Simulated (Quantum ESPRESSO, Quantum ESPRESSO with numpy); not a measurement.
**KBr: band edges, effective masses and transport**

Wanted: the gap, valleys, effective masses and constant-relaxation-time transport of KBr.

Program: Quantum ESPRESSO 7.5. Level of theory: DFT LDA, scalar-relativistic, plane waves, PseudoDojo norm-conserving pseudopotentials. Results are calculated unless marked as measured.

Most raw output is cut from this account.

### Step 1. The structure

Symmetry: Pm-3m, No. 221, cubic system. The conventional cell has a = 4.043 Å, b = 4.043 Å, c = 4.043 Å, α = 90.00°, β = 90.00°, γ = 90.00°. Nearest to K lie 8 Br at 3.50 Å. Nearest to Br lie 8 K at 3.50 Å. Farther neighbours and most contacts between anions are not listed.

### Step 2. A first look on a coarse mesh

A coarse mesh with broad smearing shows cheaply whether there is a gap and how far the cell is from rest. The later settings follow from it.

The input, probe.in:

```
&CONTROL
  calculation = 'scf'
  prefix      = 'x'
  outdir      = './tmp'
  pseudo_dir  = './pseudo'
  tprnfor     = .true.
  tstress     = .true.
  verbosity   = 'high'
/
&SYSTEM
  ibrav       = 0
  nat         = 2
  ntyp        = 2
  ecutwfc     = 72.0
  occupations = 'smearing'
  smearing    = 'gaussian'
  degauss     = 0.01
/
&ELECTRONS
  conv_thr         = 1.0d-07
  mixing_beta      = 0.7
  electron_maxstep = 100
/
ATOMIC_SPECIES
 K      39.0983  K.upf
 Br     79.9040  Br.upf
CELL_PARAMETERS angstrom
     4.043499000    0.000000000    0.000000000
     0.000000000    4.043499000    0.000000000
     0.000000000    0.000000000    4.043499000
ATOMIC_POSITIONS crystal
 K      0.000000000   0.000000000   0.000000000
 Br     0.500000000   0.500000000   0.500000000
K_POINTS automatic
 4 4 4 0 0 0
```

Command:

```
$ OMP_NUM_THREADS=1 mpirun -n 4 pw.x -nk 4 -in probe.in > probe.out
```

The job ended after 3.3 s (4 MPI ranks of Arm Neoverse V1, shared host; peak memory 0.08 GiB).

A gap read on the k-mesh alone can miss the band edges.

This step gave:

```
free energy                  : -1247.0262 eV
energy per atom              : -623.5131 eV
volume per atom              : 33.06 Å³
pressure                     : -2.62 GPa
gap on the ground-state mesh : 3.468 eV
```

The cell starts stretched (-2.6 GPa), and the mesh shows a gap of 3.47 eV.

### Step 3. Relaxing the structure

Band edges move by tens of meV for each per cent of volume, so cell and ions are relaxed before anything is read from the bands.

The input, relax.in:

```
&CONTROL
  calculation   = 'vc-relax'
  prefix        = 'x'
  outdir        = './tmp'
  pseudo_dir    = './pseudo'
  tprnfor       = .true.
  tstress       = .true.
  forc_conv_thr = 2.0d-05
  etot_conv_thr = 1.0d-07
  nstep         = 40
/
&SYSTEM
  ibrav       = 0
  nat         = 2
  ntyp        = 2
  ecutwfc     = 72.0
  occupations = 'fixed'
  nbnd        = 10
/
&ELECTRONS
  conv_thr         = 1.0d-11
  mixing_beta      = 0.7
  electron_maxstep = 100
/
&IONS
/
&CELL
  press_conv_thr = 0.1
/
ATOMIC_SPECIES
 K      39.0983  K.upf
 Br     79.9040  Br.upf
CELL_PARAMETERS angstrom
     4.043499000    0.000000000    0.000000000
     0.000000000    4.043499000    0.000000000
     0.000000000    0.000000000    4.043499000
ATOMIC_POSITIONS crystal
 K      0.000000000   0.000000000   0.000000000
 Br     0.500000000   0.500000000   0.500000000
K_POINTS automatic
 6 6 6 0 0 0
```

Command:

```
$ OMP_NUM_THREADS=1 mpirun -n 4 pw.x -nk 4 -in relax.in > relax.out
```

Elapsed: 35 s, on 4 MPI ranks; peak memory 0.08 GiB; 2.3 min of CPU time.

Step by step:

```tsv
step	energy less that of the first step (eV)	largest force (eV/Å)	volume (Å³)
1	0.0000	0.0000	66.11
2	-0.0144	0.0000	65.22
3	-0.0343	0.0000	63.90
4	-0.0599	0.0000	61.94
5	-0.0870	0.0000	59.09
6	-0.0975	0.0000	55.39
7	-0.0981	0.0000	56.14
8	-0.0981	0.0000	56.06
9	-0.0981	0.0000	56.06
10	-0.0980	0.0000	56.06
```

```tsv
conventional cell, symmetrised	before	after	change
a (Å)	4.043	3.827	-5.3 %
b (Å)	4.043	3.827	-5.3 %
c (Å)	4.043	3.827	-5.3 %
volume (Å³/atom)	33.06	28.03	-15.2 %
```

Final coordinates:

```xyz
2
Lattice="3.8273 0.0000 0.0000 0.0000 3.8273 0.0000 0.0000 0.0000 3.8273" Properties=species:S:1:pos:R:3 pbc="T T T"
K     0.0000    0.0000    0.0000
Br    1.9137    1.9137    1.9137
```

This step gave:

```
free energy                  : -1247.1291 eV
energy per atom              : -623.5645 eV
volume per atom              : 28.03 Å³
pressure                     : -0.006000 GPa
gap on the ground-state mesh : 4.034 eV
```

The cell shrank by 15.2 % in volume.

### Step 4. Ground state

The self-consistent density of the unstrained cell, on which its band runs build.

The input, scf.in:

```
&CONTROL
  calculation = 'scf'
  prefix      = 'x'
  outdir      = './tmp'
  pseudo_dir  = './pseudo'
  tprnfor     = .true.
  tstress     = .true.
/
&SYSTEM
  ibrav       = 0
  nat         = 2
  ntyp        = 2
  ecutwfc     = 72.0
  occupations = 'fixed'
  nbnd        = 10
/
&ELECTRONS
  conv_thr         = 1.0d-12
  mixing_beta      = 0.7
  electron_maxstep = 100
/
ATOMIC_SPECIES
 K      39.0983  K.upf
 Br     79.9040  Br.upf
CELL_PARAMETERS angstrom
     3.827325953    0.000000000    0.000000000
     0.000000000    3.827325953    0.000000000
     0.000000000    0.000000000    3.827325953
ATOMIC_POSITIONS crystal
 K      0.000000000   0.000000000   0.000000000
 Br     0.500000000   0.500000000   0.500000000
K_POINTS automatic
 6 6 6 0 0 0
```

Command:

```
$ OMP_NUM_THREADS=1 mpirun -n 4 pw.x -nk 4 -in scf.in > scf.out
```

Elapsed: 4.3 s, on 4 MPI ranks; peak memory 0.08 GiB.

At this level the gap is 4.03 eV on the k-mesh of the self-consistent run, which can miss the band edges.

### Step 5. Bands over the whole zone

Transport needs the bands over the whole zone. They are solved at fixed density on 18×18×18 points, with empty bands.

The input, nscf.in:

```
&CONTROL
  verbosity = 'high'
  calculation = 'nscf'
  prefix      = 'x'
  outdir      = './tmp'
  pseudo_dir  = './pseudo'
/
&SYSTEM
  nbnd = 16
  ibrav       = 0
  nat         = 2
  ntyp        = 2
  ecutwfc     = 72.0
  occupations = 'fixed'
/
&ELECTRONS
  diago_full_acc = .true.
  diago_thr_init = 1.0d-9
  conv_thr         = 1.0d-12
  mixing_beta      = 0.7
  electron_maxstep = 100
/
ATOMIC_SPECIES
 K      39.0983  K.upf
 Br     79.9040  Br.upf
CELL_PARAMETERS angstrom
     3.827325953    0.000000000    0.000000000
     0.000000000    3.827325953    0.000000000
     0.000000000    0.000000000    3.827325953
ATOMIC_POSITIONS crystal
 K      0.000000000   0.000000000   0.000000000
 Br     0.500000000   0.500000000   0.500000000
K_POINTS automatic
 18 18 18 0 0 0
```

Command:

```
$ OMP_NUM_THREADS=1 mpirun -n 4 pw.x -nk 4 -in nscf.in > nscf.out
```

The job ended after 40 s (4 MPI ranks; peak memory 0.08 GiB; 2.7 min of CPU time).

Numbers from this step:

```
gap on the band mesh : 4.034 eV
```

### Step 6. Bands along a path

The levels are followed along a path through the zone.

A path through the symmetry points, for the eye.

bands.in, as its differences from nscf.in of step 5:

```diff
@@ -2,3 +2,3 @@
   verbosity = 'high'
-  calculation = 'nscf'
+  calculation = 'bands'
   prefix      = 'x'
@@ -32,3 +32,12 @@
  Br     0.500000000   0.500000000   0.500000000
-K_POINTS automatic
- 18 18 18 0 0 0
+K_POINTS crystal
+ 50
+   0.000000000  0.000000000  0.000000000 1
+   0.000000000  0.062500000  0.000000000 1
+   0.000000000  0.125000000  0.000000000 1
+   0.000000000  0.187500000  0.000000000 1
+   0.000000000  0.250000000  0.000000000 1
+   0.000000000  0.312500000  0.000000000 1
+   0.000000000  0.375000000  0.000000000 1
+   0.000000000  0.437500000  0.000000000 1
+      [... 42 more points cut here ...]
```

Command:

```
$ OMP_NUM_THREADS=1 mpirun -n 4 pw.x -nk 4 -in bands.in > bands.out
```

It took 9.7 s on 4 MPI ranks; peak memory 0.08 GiB.

Electronic bands along the path, in eV, zero at the Fermi or highest occupied level of the dense run; v1 is the highest filled band, c1 the lowest empty one:

```tsv
point	v3	v2	v1	c1	c2	c3	c4
Γ	-0.32	-0.32	-0.32	4.03	5.32	5.32	9.79
halfway	-1.65	-0.33	-0.33	5.35	5.86	6.90	9.69
X	-2.57	-0.34	-0.34	6.81	6.86	8.26	8.71
halfway	-2.19	-1.14	-0.18	6.00	6.73	8.57	8.65
M	-1.76	-1.76	0.00	4.89	6.36	7.90	7.90
halfway	-1.60	-1.18	-0.26	6.05	6.32	7.65	8.70
Γ	-0.32	-0.32	-0.32	4.03	5.32	5.32	9.79
halfway	-1.36	-1.22	-1.22	7.16	7.29	7.29	8.05
R	-1.95	-1.95	-1.95	7.48	7.48	7.48	9.87
halfway	-2.02	-1.25	-1.00	6.54	7.01	7.59	8.92
X	-2.57	-0.34	-0.34	6.81	6.86	8.26	8.71
jump to R	-1.95	-1.95	-1.95	7.48	7.48	7.48	9.87
halfway	-1.85	-1.85	-1.12	5.93	7.63	7.63	8.25
M	-1.76	-1.76	0.00	4.89	6.36	7.90	7.90
```

The path shows an indirect gap of 4.03 eV (valence top at M, conduction bottom at Γ). The least direct gap is 4.36 eV.

### Step 7. Curvature at the band edges

The curvature is taken from levels at small steps around each extremum, in 13 directions and at two step lengths.

bands.in, as its differences from that of step 6:

```diff
@@ -33,11 +33,11 @@
 K_POINTS crystal
- 50
+ 212
    0.000000000  0.000000000  0.000000000 1
-   0.000000000  0.062500000  0.000000000 1
-   0.000000000  0.125000000  0.000000000 1
-   0.000000000  0.187500000  0.000000000 1
-   0.000000000  0.250000000  0.000000000 1
-   0.000000000  0.312500000  0.000000000 1
-   0.000000000  0.375000000  0.000000000 1
-   0.000000000  0.437500000  0.000000000 1
-      [... 42 more points cut here ...]
+   0.004873103  0.000000000  0.000000000 1
+   0.000000000  0.004873103  0.000000000 1
+   0.000000000  0.000000000  0.004873103 1
+   0.003445804  0.003445804  0.000000000 1
+   0.003445804 -0.003445804  0.000000000 1
+   0.003445804  0.000000000  0.003445804 1
+   0.003445804  0.000000000 -0.003445804 1
+      [... 204 more points cut here ...]
```

Run time: 34 s. Hardware: 4 MPI ranks; peak memory 0.08 GiB.

This step gave:

| Property | Result |
| --- | --- |
| gap | 4.034 eV |
| least direct gap at the extrema | 4.356 eV |

Principal masses from central differences at 0.008 and 0.03 1/Å; none where several bands meet, where no mass tensor could be fitted or where the gap at the point is too small for a parabola; 0.04 and 0.08 1/Å away from Γ, extrapolated to zero step, since the plane-wave count jumps with k. Band extrema:

```tsv
band	point	k1	k2	k3	valleys in the zone	degeneracy	E - E_VBM (eV)	direct gap there (eV)	m1 (m_e)	m2 (m_e)	m3 (m_e)	DOS mass of one valley (m_e)	conductivity mass (m_e)	non-parabolicity (1/eV)
conduction	Γ	0	0	0	1	1	4.034	4.356	0.301	0.301	0.301	0.301	0.301	-
conduction	M	0	-0.5	-0.5	3	1	4.893	4.893	0.486	0.486	0.566	0.512	0.51	-
valence	M	0	-0.5	-0.5	3	1	0	4.893	0.377	2.73	2.73	1.41	0.885	-
valence	Γ	0	0	0	1	3	-0.3226	4.356	-	-	-	-	-	-
```

Cartesian directions of the cell. Directional masses, by row:

```tsv
band	point	branch from the edge	offset from the edge (eV)	m along 100 (m_e)	m along 010 (m_e)	m along 001 (m_e)	m along 110 (m_e)	m along 101 (m_e)	m along 011 (m_e)	m along 111 (m_e)
conduction	Γ	1	0	0.301	0.301	0.301	0.301	0.301	0.301	0.301
conduction	M	1	0	0.566	0.486	0.486	0.523	0.523	0.486	0.51
valence	M	1	0	0.377	2.73	2.73	0.662	0.662	2.73	0.885
valence	Γ	1	0	60	60	60	-	-	-	1.36
valence	Γ	2	0	60	60	60	0.913	0.913	0.913	1.36
valence	Γ	3	0	0.293	0.293	0.293	0.429	0.429	0.429	0.507
```

Band alignment, in eV, zero at the valence-band maximum:

```tsv
	energy (eV)
conduction Γ	4.03
conduction M	4.89
valence M	0.00
valence Γ	-0.32
valence Γ	-0.32
valence Γ	-0.32
```

The refined gap is 4.034 eV, within a few meV of the value on the ground-state mesh.

### Step 8. Boltzmann transport at constant relaxation time

Boltzmann transport with one relaxation time: doping only moves the chemical potential, and τ drops out of the Seebeck and Hall coefficients.

This step: DFT LDA, scalar-relativistic, plane waves, PseudoDojo norm-conserving pseudopotentials (Quantum ESPRESSO with numpy post-processing).

Numbers from this step:

```yaml
hole_density_of_states_mass_at_300_k: 3.13 m_e, all valleys
electron_density_of_states_mass_at_300_k: 0.305 m_e, all valleys; rough where light
gap_used: 4.034 eV
```

Rigid bands, constant relaxation time; rows that the mesh does not resolve are left out; x, y and z agree. Transport, by row, the first 40 of 47 rows:

```tsv
T (K)	doping (cm^-3, + holes)	mu - E_VBM (eV)	S x (uV/K)	sigma/tau x (1/(Ω m s))	kappa_e/tau x (W/(m K s))	S² sigma/tau x (W/(m K² s))	R_H, B along z (cm³/C)	Lorenz number (1e-8 V²/K²)	conductivity mass (m_e)	minority/majority carriers	mean S with tau ~ 1/DOS (uV/K)
300	-1.00e21	4.925	-19.8	5.66e19	4.30e14	2.22e10	-0.00613	2.54	0.498	2.60e-84	29.8
300	-3.00e20	4.502	-22.6	2.14e19	1.54e14	1.09e10	-0.0206	2.41	0.395	1.10e-76	-9.4
300	-1.00e20	4.273	-44.2	8.05e18	5.69e13	1.57e10	-0.0624	2.35	0.35	2.30e-72	-22.3
300	-3.00e19	4.14	-90.8	2.59e18	1.69e13	2.13e10	-0.208	2.17	0.326	1.30e-69	-63
300	-1.00e19	4.076	-158.9	8.88e17	5.31e12	2.24e10	-0.622	1.99	0.317	4.70e-68	-120.9
300	-3.00e18	4.031	-251	2.69e17	1.53e12	1.69e10	-2.08	1.9	0.314	8.90e-67	-205.5
300	-1.00e18	3.998	-342.1	8.99e16	5.02e11	1.05e10	-6.24	1.86	0.314	9.40e-66	-293.4
300	-1.00e17	3.937	-538.8	9.00e15	4.99e10	2.61e9	-62.4	1.85	0.313	1.00e-63	-488.5
300	1.00e17	0.1871	841.6	2.94e15	1.68e10	2.08e9	31.7	1.91	0.958	1.00e-63	785.4
300	1.00e18	0.1275	643.3	2.94e16	1.68e11	1.22e10	3.17	1.91	0.959	1.00e-65	587.1
300	3.00e18	0.099	548.7	8.82e16	5.05e11	2.65e10	1.06	1.91	0.959	1.10e-66	492.6
300	1.00e19	0.0674	445.4	2.94e17	1.68e12	5.83e10	0.316	1.91	0.959	1.00e-67	389.5
300	3.00e19	0.0378	352.1	8.79e17	5.08e12	1.09e11	0.105	1.92	0.961	1.10e-68	296.7
300	1.00e20	0.0025	252.8	2.91e18	1.72e13	1.86e11	0.0314	1.96	0.968	8.10e-70	199.1
300	3.00e20	-0.0373	169.8	8.56e18	5.29e13	2.47e11	0.0103	2.06	0.988	5.80e-71	119.3
300	1.00e21	-0.1023	98.9	2.70e19	1.83e14	2.64e11	0.0029	2.26	1.05	1.40e-72	52.5
600	-1.00e21	4.908	-38.5	5.65e19	8.99e14	8.39e10	-0.00615	2.65	0.498	2.70e-42	28.6
600	-3.00e20	4.496	-45	2.12e19	2.98e14	4.28e10	-0.0207	2.35	0.399	2.60e-38	-19.4
600	-1.00e20	4.263	-85.2	7.92e18	1.04e14	5.75e10	-0.0624	2.19	0.356	7.10e-36	-49.9
600	-3.00e19	4.119	-156.7	2.52e18	3.01e13	6.19e10	-0.208	1.99	0.335	3.80e-34	-115.5
600	-1.00e19	4.036	-239.6	8.57e17	9.73e12	4.92e10	-0.624	1.89	0.329	5.70e-33	-194.1
600	-3.00e18	3.964	-338.9	2.59e17	2.88e12	2.97e10	-2.08	1.85	0.326	7.60e-32	-290.9
600	-1.00e18	3.905	-432.2	8.65e16	9.54e11	1.62e10	-6.24	1.84	0.326	7.20e-31	-383.4
600	-1.00e17	3.784	-630	8.66e15	9.52e10	3.44e9	-62.4	1.83	0.325	7.40e-29	-580.8
600	1.00e17	0.4354	951.8	2.66e15	3.39e10	2.41e9	28.9	2.12	1.06	7.40e-29	876.9
600	1.00e18	0.3163	753.4	2.66e16	3.39e11	1.51e10	2.89	2.12	1.06	7.40e-31	678.5
600	3.00e18	0.2594	658.8	7.98e16	1.02e12	3.47e10	0.962	2.12	1.06	8.20e-32	583.9
600	1.00e19	0.1969	555.2	2.66e17	3.39e12	8.20e10	0.288	2.12	1.06	7.40e-33	480.3
600	3.00e19	0.1394	461.1	7.97e17	1.02e13	1.69e11	0.0959	2.13	1.06	8.10e-34	386.2
600	1.00e20	0.0748	359.4	2.64e18	3.40e13	3.41e11	0.0286	2.14	1.07	7.00e-35	284.5
600	3.00e20	0.0114	270.2	7.83e18	1.02e14	5.72e11	0.00937	2.18	1.08	6.80e-36	195.2
600	1.00e21	-0.0714	183.9	2.50e19	3.39e14	8.46e11	0.00264	2.26	1.13	4.10e-37	107.8
900	-3.00e20	4.485	-68	2.08e19	4.36e14	9.64e10	-0.0208	2.32	0.405	2.50e-25	-29.8
900	-1.00e20	4.245	-120.7	7.74e18	1.45e14	1.13e11	-0.0626	2.08	0.364	1.70e-23	-76.3
900	-3.00e19	4.084	-203.5	2.44e18	4.23e13	1.01e11	-0.209	1.93	0.346	4.50e-22	-155
900	-1.00e19	3.978	-291.2	8.26e17	1.39e13	7.01e10	-0.626	1.86	0.341	5.30e-21	-240.7
900	-3.00e18	3.877	-392.4	2.49e17	4.13e12	3.84e10	-2.09	1.84	0.339	6.50e-20	-340.9
900	-1.00e18	3.79	-486.3	8.33e16	1.37e12	1.97e10	-6.26	1.83	0.338	6.00e-19	-434.5
900	-1.00e17	3.61	-684.4	8.33e15	1.37e11	3.90e9	-62.6	1.83	0.338	6.10e-17	-632.4
900	1.00e17	0.7139	1025	2.39e15	4.28e10	2.51e9	25.2	1.99	1.18	6.10e-17	940.1
```

Mean of the diagonal. Seebeck coefficient against p-type doping:

```tsv
p-type doping (cm^-3)	300 K (μV/K)	600 K (μV/K)	900 K (μV/K)
1.0e17	842	952	1025
1.0e18	643	753	826
3.0e18	549	659	732
1.0e19	445	555	628
3.0e19	352	461	534
1.0e20	253	359	431
3.0e20	170	270	339
1.0e21	98.9	184	245
```

The density of states has structure finer than the step of the table below, so its rows give means over 0.25 eV, whole bins alone (the curve runs from -1.5 to 5.5 eV). Peaks (eV: height): -0.340: 6.83.

The density of states by energy, zero at the valence-band maximum; means over each step:

energy (eV), density of states (states/eV/cell) and a bar:
```
    -1.25       2.22 #####################
    -1.00       2.16 ####################
    -0.75       2.35 ######################
    -0.50       3.22 ##############################
    -0.25       2.97 ############################
     0.00       0.28 ###
     0.25       0.00 
     0.50       0.00 
     0.75       0.00 
     1.00       0.00 
     1.25       0.00 
     1.50       0.00 
     1.75       0.00 
     2.00       0.00 
     2.25       0.00 
     2.50       0.00 
     2.75       0.00 
     3.00       0.00 
     3.25       0.00 
     3.50       0.00 
     3.75       0.00 
     4.00       0.01 
     4.25       0.03 
     4.50       0.06 #
     4.75       0.09 #
     5.00       0.26 ##
     5.25       0.46 ####
```

Settings: bands on 18×18×18 points, 1452 star functions (5 a point), sums on 105×105×105; no shift of the gap.

The thermal density-of-states mass of electrons, 0.30 mₑ, agrees with 0.30 mₑ from the curvature and the valley count.

### Step 9. Outcome

```json
{"gap": "4.034 eV, indirect", "valence-band maximum": "M", "conduction-band minimum": "Γ", "electron masses (mₑ)": "0.301, 0.301, 0.301", "hole masses (mₑ)": "0.377, 2.73, 2.73", "hole valleys": "3", "Seebeck coefficient at 300 K, n-type 1e19 cm⁻³ (x, y, z)": "-159, -159, -159 µV/K", "Seebeck coefficient at 300 K, p-type 1e19 cm⁻³ (x, y, z)": "445, 445, 445 µV/K"}
```

**Reading.** KBr has an indirect gap of 4.03 eV at this level, from M to Γ, with conductivity masses of 0.30 mₑ (from the curvature) for electrons and 0.89 mₑ for holes. The conduction valley is nearly isotropic. At 1e20 cm⁻³ and 300 K the power factor over τ is larger for holes, by a factor of 12; equal relaxation times are assumed, which favours heavy bands. Between 1e17 and 1e18 cm⁻³ the Seebeck coefficient of holes falls by 198 µV/K, the (k/e) ln 10 = 198 µV/K a decade of a non-degenerate gas. Holes in wide-gap halides tend to trap themselves and hop, and such crystals are hard to dope, so the p-type rows are formal. Semilocal functionals usually give gaps that are too small, and light masses that are too light along with them. Spin–orbit coupling is left out, which can shift and split bands of the heavier elements.

[Launcher and loader lines and one remark on files are left out of these logs.]

[Logs are printed without paths, hosts, clocks, repeated set-up lines and the standing remarks that a program may print on its own settings, such as how far it seeks lower states.]

[Hosts, paths, dates, database ids (printed as entryN), source tags and the programs' standing remarks are cut or masked in the printed files.]
